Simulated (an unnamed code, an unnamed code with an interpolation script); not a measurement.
# Settings in Wannier-interpolated G0W0: Na3P (P6_3/mmc), part 2 of 2

Wanted: errors and cost of interpolated bands of Na3P (P6_3/mmc) under coarser or faulty settings.

unnamed code; maximally localised Wannier functions, LDA, plane waves, PAW; PAW set soft_1. Known limits of the many-body steps: not at the basis limit; mesh may overstate the screening; screening runs away on this mesh; coarse k mesh.

So far. Step 3 (Wannier model on 6×6×2): Near the gap the model misses directly solved bands by 18.5 meV r.m.s. and by 256 meV at most in the window tested. This tests the starting bands, not the corrections carried with them. Step 5 (G0W0: 6×6×2 mesh, 788 empty bands, screening to 150 eV …): The G0W0 gap on the mesh is 0.891 eV.

**6. G0W0: 3×3×1 mesh, 788 empty bands, screening to 150 eV, PAW set soft_1 files**

Level of this step: G0W0 on LDA, plane waves, PAW; PAW set soft_1 (unnamed code).

Contents of input.yaml:

```yaml
crystal:
  lattice:
    - [4.98, 0.0, 0.0]
    - [-2.49, 4.3128065108, 0.0]
    - [0.0, 0.0, 8.797]
  atoms:
    - { symbol: Na, position: [0.0, 0.0, 0.25] }
    - { symbol: Na, position: [0.0, 0.0, 0.75] }
    - { symbol: Na, position: [0.3333333333, 0.6666666667, 0.583] }
    - { symbol: Na, position: [0.6666666667, 0.3333333333, 0.083] }
    - { symbol: Na, position: [0.3333333333, 0.6666666667, 0.917] }
    - { symbol: Na, position: [0.6666666667, 0.3333333333, 0.417] }
    - { symbol: P, position: [0.3333333333, 0.6666666667, 0.25] }
    - { symbol: P, position: [0.6666666667, 0.3333333333, 0.75] }
kpoints:
  mp_grid: { grid: [3, 3, 1] }
hamiltonian:
  xc: lda
  pseudopotentials: { kind: paw, paw: { folder: soft_1 }, xc_functional: pbe }
scf:
  occupations: { method: fixed }
gw:
  n_empty_bands: 788
  ecut_chi: 150.0
  qp_bands: [v6, c2]
  screening: { model: contour_deformation }
```

The run is started by

```bash
$ dft run input.yaml --threads 2 --pin off --max-ram 92160MiB --backend cuda --events-out ev --progress --plain --runs-dir out --devices 1 --max-vram 13GiB
```

Numbers of over 12 decimals in the logs are rounded to 6 here.

The program printed:

```text
GPUs: using 1 of 1 available (devices: 1).
[...]
GPU FFT provider: cuFFT
GPU libraries: cuBLAS 13.8.2, cuFFT 12.4.0, cuSOLVER 12.3.4
Crystal: 8 atoms, lattice volume = 188.940 Å³
Basis set: ecut = 420 eV, 3695 PW (Γ)
Bands: 40, of which v1, the nominal top of the filled ones, is band 32 counted from 1 (31 counted from 0)
Symmetry: 24 space group operations
[...]
k-points: 3 of 9
[...]
1    27      1.1040   -12.7078     2.2018   -10.2112  0.6130     0.7995     0.8092  root
[...]
2    31      2.1277   -13.4489     1.9609   -11.1006  0.6489     1.7289     1.7402  root
     2    32      2.1277   -13.4489     1.9609   -11.1006  0.6489     1.7289     1.7402  root
     2    33      4.6108    -3.5449    -3.5369    -7.0979  0.7033     4.6268     4.6268  root
     2    34      6.4029    -4.8972    -4.0906    -8.9570  0.6566     6.3721     6.3720  root
[key lines of the parts left out:]
SCF converged after 8 iterations
Free energy (F): -10254.322887 eV
Fermi energy:    2.902361 eV
```

The job ended after 22 s (1 × NVIDIA H100 80GB HBM3 (shared by 6 runs) with 2 threads of AMD EPYC 7R13 (Zen 3), shared host; peak memory 1.5 GiB).

The G0W0 gap on the mesh is 0.824 eV.

**7. G0W0: 6×6×2 mesh, 366 empty bands, screening to 90 eV, PAW set soft_1 files**

Changes to input.yaml since step 6:

```diff
@@ -15,3 +15,3 @@
 kpoints:
-  mp_grid: { grid: [3, 3, 1] }
+  mp_grid: { grid: [6, 6, 2] }
 hamiltonian:
@@ -22,4 +22,4 @@
 gw:
-  n_empty_bands: 788
-  ecut_chi: 150.0
+  n_empty_bands: 366
+  ecut_chi: 90
   qp_bands: [v6, c2]
```

The program printed:

```text
GPUs: using 1 of 1 available (devices: 1).
[...]
GPU FFT provider: cuFFT
GPU libraries: cuBLAS 13.8.2, cuFFT 12.4.0, cuSOLVER 12.3.4
Crystal: 8 atoms, lattice volume = 188.940 Å³
Basis set: ecut = 420 eV, 3695 PW (Γ)
Bands: 40, of which v1, the nominal top of the filled ones, is band 32 counted from 1 (31 counted from 0)
Symmetry: 24 space group operations
[...]
k-points: 14 of 72
[...]
13    30      1.4292   -12.8842     2.1432   -10.4474  0.5982     1.1131     1.1357  root ?
    13    31      2.4752   -13.8862     1.7530   -11.8153  0.6325     2.1291     2.1574  root
    13    32      2.4752   -13.8862     1.7530   -11.8153  0.6325     2.1291     2.1574  root
    13    33      5.5290    -4.3110    -3.6059    -8.0382  0.6591     5.6525     5.6502  root
    13    34      5.5290    -4.3110    -3.6059    -8.0382  0.6591     5.6525     5.6502  root
[key lines of the parts left out:]
SCF converged after 8 iterations
Free energy (F): -10254.470213 eV
Fermi energy:    2.859227 eV
```

The job ended after 62 s (1 × NVIDIA H100 80GB HBM3 (shared by 6 runs) with 2 threads; peak memory 1.6 GiB; 92 s of CPU time).

The G0W0 gap on the mesh is 0.841 eV.

**8. G0W0: 6×6×2 mesh, 788 empty bands, screening to 150 eV, plasmon pole, PAW set soft_1 files**

Changes to input.yaml since step 7:

```diff
@@ -22,5 +22,5 @@
 gw:
-  n_empty_bands: 366
-  ecut_chi: 90
+  n_empty_bands: 788
+  ecut_chi: 150.0
   qp_bands: [v6, c2]
-  screening: { model: contour_deformation }
+  screening: { model: godby_needs }
```

The program printed:

```text
GPUs: using 1 of 1 available (devices: 1).
[...]
GPU FFT provider: cuFFT
GPU libraries: cuBLAS 13.8.2, cuFFT 12.4.0, cuSOLVER 12.3.4
Crystal: 8 atoms, lattice volume = 188.940 Å³
Basis set: ecut = 420 eV, 3695 PW (Γ)
Bands: 40, of which v1, the nominal top of the filled ones, is band 32 counted from 1 (31 counted from 0)
Symmetry: 24 space group operations
[...]
k-points: 14 of 72
[...]
0    34      5.1436    -5.7467    -3.6305    -9.7182  0.7666     5.4858     5.4845  root
[...]
13    31      2.4752   -13.8862     1.5653   -11.8153  0.7188     1.9658     1.9697  root
    13    32      2.4752   -13.8862     1.5653   -11.8153  0.7188     1.9658     1.9697  root
    13    33      5.5290    -4.3110    -3.6735    -8.0382  0.7500     5.5828     5.5826  root
    13    34      5.5290    -4.3110    -3.6735    -8.0382  0.7500     5.5828     5.5826  root
[key lines of the parts left out:]
SCF converged after 8 iterations
Free energy (F): -10254.470213 eV
Fermi energy:    2.859227 eV
```

Wall time 2.8 min (1 × NVIDIA H100 80GB HBM3 (shared by 6 runs) with 2 threads); peak memory 8.9 GiB; 4.6 min of CPU time.

The G0W0 gap on the mesh is 0.932 eV.

**9. Interpolated results**

Times are wall times on 1 × NVIDIA H100 80GB HBM3 (shared by 6 runs) with 2 threads of AMD EPYC 7R13 (Zen 3), shared host, good to a factor of about two.

| GW mesh | empty bands | cutoff (eV) | frequency | gap on mesh (eV) | gap over zone (eV) | direct gap (eV) | valence width (eV) | GW time |
| --- | --- | --- | --- | --- | --- | --- | --- | --- |
| 6×6×2 | 788 | 150 | contour deformation | 0.891 | 0.891 | 0.891 | 2.115 | 3.2 min |
| 3×3×1 | 788 | 150 | contour deformation | 0.824 | 0.854 | 0.854 | 2.128 | 22 s |
| 6×6×2 | 366 | 90 | contour deformation | 0.841 | 0.841 | 0.841 | 2.177 | 62 s |
| 6×6×2 | 788 | 150 | plasmon pole | 0.932 | 0.932 | 0.932 | 2.303 | 2.8 min |

**10. Outcome**

| Quantity | Value |
| --- | --- |
| 6×6×2 mesh, 788 empty bands, screening to 150 eV, PAW set soft_1 files | 0.89 eV |
| 3×3×1 mesh, 788 empty bands, screening to 150 eV, PAW set soft_1 files | 0.85 eV |
| 6×6×2 mesh, 366 empty bands, screening to 90 eV, PAW set soft_1 files | 0.84 eV |
| 6×6×2 mesh, 788 empty bands, screening to 150 eV, plasmon pole, PAW set soft_1 files | 0.93 eV |

In words: The largest change, −0.05 eV in the gap over the zone, comes with 6×6×2 mesh, 366 empty bands, screening to 90 eV, PAW set soft_1 files. The first run is a reference, not a converged one, and where a row moves several settings no single cause can be named. Rows on another GW mesh add that mesh's corrections to the bands of the one model. Coarser Wannier mesh (6×6×2): the miss near the gap goes from 1 (the model on 12×12×4) to 19 meV and the total spread from 52.3 to 35.3 Å². With 3×3×1 mesh, 788 empty bands, screening to 150 eV, PAW set soft_1 files the gap over the zone moves by −0.04 eV and that on the mesh by −0.07 eV. With 6×6×2 mesh, 366 empty bands, screening to 90 eV, PAW set soft_1 files the gap over the zone moves by −0.05 eV and that on the mesh by −0.05 eV. With 6×6×2 mesh, 788 empty bands, screening to 150 eV, plasmon pole, PAW set soft_1 files the gap over the zone moves by +0.04 eV and that on the mesh by +0.04 eV. Gaps over the zone and on the mesh differ where an edge lies off the mesh, or where a GW run starts from another density: the starting gap over the zone is 0.332 eV, on the GW meshes it is 0.332 eV and 0.301 eV. The 6×6×2 mesh is coarse for this cell (its supercell is 18 Å along the shortest edge). The RPA ε∞ on it, from the LDA start, is 18.20 and 37.29; such meshes misread the long-range screening, most where the gap is narrow. The RPA ε∞ on this mesh reaches over 25; with a narrow direct gap a coarse mesh can overstate it, and the correction is then too small.

[Paths, hosts, dates, memory and timing lines, banners, echoed tables and standing remarks are left out of the program output.]

[Logs are printed without paths, hosts, clocks, repeated set-up lines and the standing remarks that a program may print on its own settings, such as how far it seeks lower states.]

[Runs of the session that timed out or met a known fault of the program may be left out.]

[Hosts, paths, dates, database ids (printed as entryN), source tags and the programs' standing remarks are cut or masked in the printed files.]
